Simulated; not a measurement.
# TiS3 (P2_1/m): the dielectric response by several routes, part 2 of 2

How strongly does TiS3 (P2_1/m) screen? Routes: perturbation theory, a sum over states and the RPA step of G0W0.

Linear response on LDA, plane waves, PAW. Known limits of the many-body steps: not at the basis limit; coarse k mesh.

So far. Step 2 (Response to a homogeneous field): One over ε∞ averages 0.09, well under the quarter of exact exchange in PBE0, which by this rule of thumb may open the gap too far.

The database entry behind the starting cell differs from later determinations by our own check (axes up to 0.6 % short), so it need not match the best structure at ambient conditions.

## (3) Independent-particle spectrum

The independent-particle spectrum shows where the oscillator strength lies, before excitons and local fields.

This step: independent-particle optics on LDA, plane waves, PAW.

Contents of input.yaml:

```yaml
crystal:
  lattice:
    - [4.9476, 0.0, 0.0]
    - [0.0, 3.3787, 0.0]
    - [-1.159538379, 0.0, 8.6707107643]
  atoms:
    - { symbol: Ti, position: [0.2852299356, 0.25, 0.1516357498] }
    - { symbol: Ti, position: [0.7147700644, 0.75, 0.8483642502] }
    - { symbol: S, position: [0.468430144, 0.25, 0.6801670233] }
    - { symbol: S, position: [0.531569856, 0.75, 0.3198329767] }
    - { symbol: S, position: [0.7620382853, 0.25, 0.0510614882] }
    - { symbol: S, position: [0.2379617147, 0.75, 0.9489385118] }
    - { symbol: S, position: [0.8812098742, 0.25, 0.6794842899] }
    - { symbol: S, position: [0.1187901258, 0.75, 0.3205157101] }
kpoints:
  mp_grid: { grid: [6, 8, 4] }
hamiltonian:
  xc: lda
scf:
  occupations: { method: fixed }
  n_extra_bands: 99
output:
  optics: { e_range: [0, 25], de: 0.1, sigma: 0.2 }
```

Launch:

```bash
$ dft run input.yaml --threads 3 --pin off --max-ram 92160MiB --backend cuda --events-out ev --progress --plain --runs-dir out --devices 1 --max-vram 13GiB
```

Numbers of over 12 decimals in the logs are rounded to 6 here.

The program printed:

```text
[...]
GPUs: using 1 of 1 available (devices: 1).
[...]
GPU FFT provider: cuFFT
GPU libraries: cuBLAS 13.8.2, cuFFT 12.4.0, cuSOLVER 12.3.4
Crystal: 8 atoms, lattice volume = 144.944 Å³
Basis set: ecut = 420 eV, 2841 PW (Γ)
Bands: 129, of which v1, the nominal top of the filled ones, is band 30 counted from 1 (29 counted from 0)
Symmetry: 4 space group operations
[...]
k-points: 70 of 192
[...]
GPU buffer pool allocated for 51840 grid points (all kernels)
[...]
SCF iter   1: F=—  HF=-10126.487106 eV  |F-HF|=—  |Δ(HF+E_count)|=         —  Δρ=1.00e-2  dr2=3.61e-1  ethr=1.77e-3  ⟨swp⟩=4.0  Hψ=31937  notcnv=0  defer=6540
[...]
SCF iter  12: F=-10126.444194 eV  HF=-10126.444194 eV  |F-HF|=0.00e0  |Δ(HF+E_count)|=  5.64e-11  Δρ=4.63e-8  dr2=3.75e-12  ethr=1.00e-12  ⟨swp⟩=13.1  Hψ=68443  notcnv=0
SCF 1 converged in 12 iterations: F = -10126.444194 eV  dr2 = 3.75e-12
[...]
Optics k sum: 0 of 70 k-points
Optics k sum: 4 of 70 k-points
[...]
Optics k sum: 70 of 70 k-points
[...]
SCF converged after 12 iterations
Free energy (F): -10126.444194 eV
[...]
Internal energy: -10126.444194 eV  (E = F + TS)
E sigma→0 (E₀):  -10126.444194 eV
Fermi energy:    8.013199 eV
[...]
--- Band table (eV; the first three rows and the last of 70) ---
  k-point 0: bands = [... 26 lower, 7.2686, 7.4172, 7.9254, 8.0132, 8.3280, 8.5999, 10.1640, 10.2594, ... 95 higher]
  k-point 1: bands = [... 26 lower, 7.2719, 7.4132, 7.8877, 8.0020, 8.2058, 8.7275, 10.1686, 10.2343, ... 95 higher]
  k-point 2: bands = [... 26 lower, 7.2757, 7.4085, 7.8501, 7.9946, 8.1511, 8.7964, 10.1523, 10.2377, ... 95 higher]
  k-point 69: bands = [... 26 lower, 6.1508, 6.1508, 6.4656, 6.4656, 9.0432, 9.0432, 9.8864, 9.8864, ... 95 higher]
```

Run time: 3.2 min. Hardware: 1 × NVIDIA H100 80GB HBM3 (shared by 6 runs) with 3 threads of AMD EPYC 7R13 (Zen 3), shared host; peak memory 3.6 GiB; 6.4 min of CPU time.

Numbers from this step:

* ε∞ without local fields (xx, yy, zz): 14.17, 18.49, 11.17
* electrons in the f-sum (xx, yy, zz): 45.76, 45.50, 45.49
* bands in the explicit sum (the static value is completed to all bands): 129

The sum gives ε∞ = 14.17, 18.49 and 11.17 without local fields.

The ε₂ has structure finer than the step of the table below, so its rows give means over 1 eV, whole bins alone (the curve runs from 0 to 25 eV). Peaks (eV: height): xx 3.4: 19.1; yy 1.0: 17.6, 3.2: 17.9, 9.6: 5.49; zz 3.3: 14.6, 5.1: 11.9, 8.4: 5.43.

Independent particles, no local fields, Gaussian width 0.2 eV. Table of ε₂ by photon energy; means over each step:

```
photon energy (eV)      xx      yy      zz
                 1    1.33    9.77    1.56
                 2    5.40    5.08    3.74
                 3    16.5    15.2    9.74
                 4    17.1    13.6    12.3
                 5    9.96    9.15    10.6
                 6    7.83    5.20    4.50
                 7    5.75    3.01    3.16
                 8    6.01    2.62    4.40
                 9    6.30    4.09    4.70
                10    4.86    4.94    4.49
                11    3.52    4.68    4.40
                12    2.28    3.75    3.77
                13    1.26    2.66    3.41
                14   0.873    1.95    2.08
                15   0.564    1.26    1.32
                16   0.413   0.987   0.936
                17   0.337   0.654   0.578
                18   0.262   0.398   0.389
                19   0.206   0.280   0.313
                20   0.156   0.194   0.230
                21   0.132   0.158   0.174
                22   0.117   0.114   0.134
                23   0.104  0.0987   0.104
                24  0.0829  0.0891  0.0921
```

Independent particles, no local fields, Gaussian width 0.2 eV. Table of loss function by photon energy; read off at these points:

```
photon energy (eV)       xx       yy       zz
              0.00        0        0        0
              0.50   5.7e-4  0.00264   8.3e-4
              1.00  0.00492   0.0352  0.00646
              1.50   0.0103   0.0394   0.0243
              2.00   0.0117   0.0182   0.0262
              2.50   0.0208   0.0267   0.0198
              3.00   0.0329   0.0384   0.0283
              3.50   0.0464   0.0598   0.0533
              4.00   0.0582   0.0693   0.0728
              4.50   0.0607   0.0803   0.0946
              5.00    0.102    0.119   0.0840
              5.50    0.132    0.123    0.102
              6.00    0.128    0.174    0.179
              6.50    0.130    0.218    0.369
              7.00    0.171    0.321    0.270
              7.50    0.186    0.388    0.210
              8.00    0.171    0.329    0.185
              8.50    0.155    0.244    0.176
              9.00    0.151    0.171    0.217
              9.50    0.150    0.173    0.202
             10.00    0.166    0.210    0.221
             10.50    0.171    0.218    0.247
             11.00    0.163    0.205    0.224
             11.50    0.183    0.211    0.218
             12.00    0.180    0.219    0.265
             12.50    0.174    0.251    0.248
             13.00    0.216    0.278    0.221
             13.50    0.244    0.281    0.247
             14.00    0.263    0.312    0.246
             14.50    0.295    0.304    0.289
             15.00    0.343    0.370    0.365
             15.50    0.399    0.447    0.374
             16.00    0.548    0.450    0.395
             16.50    0.683    0.483    0.438
             17.00    0.814    0.532    0.513
             17.50     1.07    0.573    0.627
             18.00     1.44    0.780    0.830
             18.50     2.03    0.977     1.13
             19.00     2.80     1.26     1.44
             19.50     4.27     1.79     1.92
             20.00     6.32     2.90     2.80
             20.30     6.69     3.95     3.49
             20.50     6.45     4.64     4.09
             21.00     4.84     6.20     5.88
             21.10     4.41     6.38     5.89
             21.40     3.45     6.67     5.56
             21.50     3.18     6.54     5.51
             22.00     2.05     4.69     5.21
             22.50     1.57     2.40     2.73
             23.00     1.10     1.53     1.65
             23.50    0.878     1.13     1.17
             24.00    0.605    0.826    0.801
             24.50    0.460    0.606    0.653
             25.00    0.365    0.498    0.562
```

## (4) RPA screening from the G0W0 run

G0W0 replaces the xc potential by the self-energy, built once from these orbitals. Only a window of levels is corrected, while the sums run over the empty bands that the input names.

This step: G0W0 on LDA, plane waves, PAW.

input.yaml: that of step 3 with these lines changed.

```diff
@@ -15,3 +15,3 @@
 kpoints:
-  mp_grid: { grid: [6, 8, 4] }
+  mp_grid: { grid: [4, 6, 2] }
 hamiltonian:
@@ -20,4 +20,7 @@
   occupations: { method: fixed }
-  n_extra_bands: 99
-output:
-  optics: { e_range: [0, 25], de: 0.1, sigma: 0.2 }
+gw:
+  n_empty_bands: 1073
+  ecut_chi: 220.0
+  qp_bands: [v2, c2]
+  qp_kpoints: band_edges
+  screening: { model: contour_deformation }
```

The program printed:

```text
GPUs: using 1 of 1 available (devices: 1).
[...]
GPU FFT provider: cuFFT
GPU libraries: cuBLAS 13.8.2, cuFFT 12.4.0, cuSOLVER 12.3.4
Crystal: 8 atoms, lattice volume = 144.944 Å³
Basis set: ecut = 420 eV, 2841 PW (Γ)
Bands: 38, of which v1, the nominal top of the filled ones, is band 30 counted from 1 (29 counted from 0)
Symmetry: 4 space group operations
[...]
k-points: 24 of 48
[...]
2    29      7.0514   -18.3261     1.4793   -16.5227  0.7037     6.7187     6.7273  root
[...]
22    29      6.5194   -18.4546     1.7169   -16.4640  0.6886     6.2418     6.2458  root
    22    30      6.5194   -18.4546     1.7169   -16.4640  0.6886     6.2418     6.2458  root
    22    31      9.0291   -10.8765    -4.6576   -16.0065  0.7114     9.5161     9.5016  root
    22    32      9.0291   -10.8765    -4.6576   -16.0065  0.7114     9.5161     9.5016  root
[key lines of the parts left out:]
SCF converged after 8 iterations
Free energy (F): -10126.425935 eV
Fermi energy:    8.014225 eV
```

Run time: 2.6 min. Hardware: 1 × NVIDIA H100 80GB HBM3 (shared by 6 runs) with 3 threads; peak memory 7.2 GiB.

Numbers from this step:

```yaml
bands_summed: 1103
rpa_eps_infinity_on_this_mesh_eigenvalues: 7.300, 11.54, 26.47
plane_waves_in_the_screening_matrix: 1063
g0w0_gap_on_the_mesh: 0.9136 eV
k_of_the_valence_top: 0, 0, 0
k_of_the_conduction_bottom: 0, 0, -0.5
starting_gap_on_the_mesh: 0.1346 eV
least_direct_g0w0_gap_on_the_computed_points: 0.9348 eV
```

The gap on the mesh goes from 0.13 eV to 0.91 eV, a correction of +0.78 eV. Between the two edge states, bare exchange in place of the xc potential would open the gap by 7.33 eV, and correlation takes back 6.55 eV.

Mean over the mesh in bins of 0.25 1/Å. The static inverse dielectric function, diagonal by length of q+G:

```
length of q+G (Å⁻¹)  static inverse dielectric function, diagonal
               0.33                                         0.128
               0.52                                         0.152
               0.76                                         0.211
               1.00                                         0.281
               1.25                                         0.352
               1.50                                         0.426
               1.75                                         0.494
               2.00                                         0.560
               2.26                                         0.621
               2.51                                         0.674
               2.75                                         0.718
               3.00                                         0.756
               3.25                                         0.790
               3.51                                         0.819
               3.76                                         0.845
               4.00                                         0.868
               4.25                                         0.888
               4.50                                         0.906
               4.75                                         0.922
               5.00                                         0.934
               5.25                                         0.945
               5.50                                         0.954
               5.75                                         0.961
               6.00                                         0.967
               6.25                                         0.972
               6.50                                         0.977
               6.75                                         0.981
               7.00                                         0.984
               7.25                                         0.987
               7.49                                         0.989
```

## (5) The values together

Times are wall times on 1 × NVIDIA H100 80GB HBM3 (shared by 6 runs) with 3 threads of AMD EPYC 7R13 (Zen 3), shared host, good to a factor of about two.

```
                                          method                             mesh  ε∞, low  middle   high   mean     time
perturbation theory (local fields and xc kernel)  4×6×4 (response on 1440 points)     7.50   12.05  17.08  12.21  1.7 min
               sum over states (no local fields)                            6×8×4    11.17   14.17  18.49  14.61  3.2 min
           RPA with local fields, on the GW mesh                            4×6×2     7.30   11.54  26.47  15.10  2.6 min
```

## (6) What came out

```json
{"perturbation theory (local fields and xc kernel)": "7.50, 12.05, 17.08", "sum over states (no local fields)": "11.17, 14.17, 18.49", "RPA with local fields, on the GW mesh": "7.30, 11.54, 26.47"}
```

Mean Born effective charge: Ti1 3.03, S3 -0.69, S5 -1.69, S7 -0.64 e. The ε₂ (xx) has its highest peak at 3.4 eV. The loss function (xx) has its highest peak at 20.3 eV. The sum without local fields gives 14.61 in the mean against 12.21 by perturbation theory; local fields lower ε∞ and the xc kernel gives part of it back, though the sum also carries the error of its own mesh. The RPA values on the 4×6×2 mesh average 1.24 times those of perturbation theory (means 15.10 and 12.21, which can hide unlike anisotropies). Without the xc kernel RPA should lie a little lower; it lies higher here. Perturbation theory sums its response on a denser mesh of its own, so the coarser sum of the GW run is the likely cause. LDA usually puts the gap too low, which tends to raise ε∞. Ions are clamped, so the lattice part of the static constant is not in these numbers.

[Paths, hosts, dates, memory and timing lines, banners, echoed tables and standing remarks are left out of the program output.]

[Logs are printed without paths, hosts, clocks, repeated set-up lines and the standing remarks that a program may print on its own settings, such as how far it seeks lower states.]

[Runs of the session that timed out or met a known fault of the program may be left out.]

[Cells called generated may have been cut or substituted from an entry of the Crystallography Open Database or the Materials Project.]

[Hosts, paths, dates, database ids (printed as entryN), source tags and the programs' standing remarks are cut or masked in the printed files.]
